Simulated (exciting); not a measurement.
Two BSE runs for the O K edge of LiLuO2, space group I4_1/amd. Run A: exciting, all-electron LAPW+lo, LDA, exchange and screened direct term (singlet BSE), 3×3×4 shifted k points, 42 conduction bands, |G+q| up to 3 bohr⁻¹, full RPA screening with nempty = 71, Lorentzian half width 0.45 eV. Run B differs in one setting: k mesh, kernel cutoff, basis, band set, screening or width.

Energy from the Kohn–Sham onset, core level to the lowest empty state found on the meshes used; one zero for both, scaled to A's maximum:

```
E (eV)     A     B
  -5.5  0.01  0.04
  -5.0  0.01  0.04
  -4.5  0.02  0.05
  -4.0  0.02  0.06
  -3.5  0.03  0.07
  -3.0  0.04  0.09
  -2.5  0.05  0.12
  -2.0  0.08  0.17
  -1.5  0.14  0.23
  -1.0  0.30  0.32
  -0.5  0.79  0.41
   0.0  0.88  0.45
   0.5  0.52  0.42
   1.0  0.37  0.37
   1.5  0.29  0.32
   2.0  0.27  0.29
   2.5  0.24  0.27
   3.0  0.23  0.27
   3.5  0.23  0.27
   4.0  0.26  0.29
   4.5  0.34  0.31
   5.0  0.46  0.34
   5.5  0.53  0.34
   6.0  0.42  0.32
   6.5  0.29  0.29
   7.0  0.24  0.26
   7.5  0.23  0.24
   8.0  0.24  0.22
   8.5  0.22  0.20
   9.0  0.16  0.17
   9.5  0.13  0.15
  10.0  0.12  0.14
  10.5  0.11  0.13
  11.0  0.10  0.12
  11.5  0.10  0.11
  12.0  0.09  0.10
  12.5  0.08  0.10
  13.0  0.09  0.09
  13.5  0.08  0.09
  14.0  0.08  0.09
  14.5  0.08  0.08
  15.0  0.08  0.08
  15.5  0.08  0.08
  16.0  0.08  0.08
  16.5  0.07  0.08
  17.0  0.07  0.08
  17.5  0.08  0.08
  18.0  0.08  0.08
  18.5  0.08  0.08
  19.0  0.07  0.08
  19.5  0.07  0.08
  20.0  0.08  0.08
  20.5  0.10  0.09
  21.0  0.11  0.09
```

**Question.** Which is the likeliest?

The half width (eV) from 0.45 to 1.35. The spectrum differs from run A by 36 % r.m.s. The highest maximum lies at -0.1 eV (0.45), against -0.3 eV (1.00). Only the width of each line changes; the area stays. A table step wider than the lines misses their tops. Other settings could leave a like mark; this is the change that was made.

Wall times in the study that this comes from, which may hold more runs than are used here (exciting, LDA, LAPW, LiLuO2, 8 atoms), on shared hosts:

| run | k-mesh | empty bands | hardware | runs | wall time |
| --- | --- | --- | --- | --- | --- |
| SCF | 3×3×5 | – | 4 MPI ranks of Arm Neoverse V1 | 2 | 81 to 93 s each |
| core-level BSE | 3×3×4 | 42 | 4 MPI ranks of Arm Neoverse V1 | 1 | 44 min |
| core-level BSE, from stored matrix elements | 3×3×4 | 42 | 4 threads of Arm Neoverse V1 | 1 | 18 s |

Each time is that of one step. Some steps read the files of earlier runs, which need not all be listed here.

[Banner, clock and machine lines of the logs are left out without a mark of their own.]

[Logs are printed without paths, hosts, clocks, repeated set-up lines and the standing remarks that a program may print on its own settings, such as how far it seeks lower states.]

[Hosts, paths, dates, database ids (printed as entryN), source tags and the programs' standing remarks are cut or masked in the printed files.]
